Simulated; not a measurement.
PdS2 (layers cut from the bulk crystal), computed twice by G0W0.

The cell holds 12 atoms: 8 S and 4 Pd. Cell: a = 5.396 Å, b = 5.486 Å, c = 32.800 Å, α = 90.0°, β = 90.0°, γ = 90.0°. It derives from PdS2. Regions: layer 1, 6 atoms (4 S and 2 Pd); layer 2, 6 atoms (4 S and 2 Pd). Vacuum lies along c.

```xyz
12
Lattice="5.3960 0.0000 0.0000 0.0000 5.4861 0.0000 0.0000 0.0000 32.8000" Properties=species:S:1:pos:R:3
S     2.1299    4.8722   13.9982
S     0.5681    2.1291   13.9982
Pd    2.6731    2.7527   14.7126
Pd    0.0249    0.0096   14.7126
S     3.2611    0.6043   15.2701
S     4.8329    3.3474   15.2701
S     0.5631    0.6043   17.5299
S     2.1349    3.3474   17.5299
Pd    2.7229    0.0096   18.0874
Pd   -0.0249    2.7527   18.0874
S     3.2661    2.1291   18.8018
S     4.8279    4.8722   18.8018
```

The structure was relaxed with PBEsol-D3(BJ). The runs that relaxed it are not among those shown. PAW set soft_2, made with PBE.

The first (start PBEsol, 2×2×1 mesh, 779 empty bands, screening to 50 eV; 4 threads of Arm Neoverse V1, shared host) gave, on its mesh: starting gap 0.64 eV, G0W0 gap 1.40 eV, mean of 1 + 4πα/V (set by the cell height) 4.26, 7.7 min.

Q: The second changes empty bands from 779 to 326 and screening cutoff (eV) from 50.0 to 28. What does it give?

It gave: starting gap 0.64 eV, G0W0 gap 1.44 eV, mean of 1 + 4πα/V (set by the cell height) 4.30, 2 min. The G0W0 gap moves by +0.04 eV, +0.00 eV from the start and +0.04 eV from the correction. Σc changes by +0.16 eV at the valence top and +0.20 eV at the conduction bottom, and Σx − Vxc between them by +0.00 eV.

Limits: not at the basis limit; coarse mesh for a sheet; no spin polarisation; d states lean on the start; no spin-orbit coupling.

[Paths, hosts, dates, memory and timing lines, banners, echoed tables and standing remarks are left out of the program output.]

[Logs are printed without paths, hosts, clocks, repeated set-up lines and the standing remarks that a program may print on its own settings, such as how far it seeks lower states.]

[Runs of the session that timed out or met a known fault of the program may be left out.]

[Cells called generated may have been cut or substituted from an entry of the Crystallography Open Database or the Materials Project.]

[Hosts, paths, dates, database ids (printed as entryN), source tags and the programs' standing remarks are cut or masked in the printed files.]
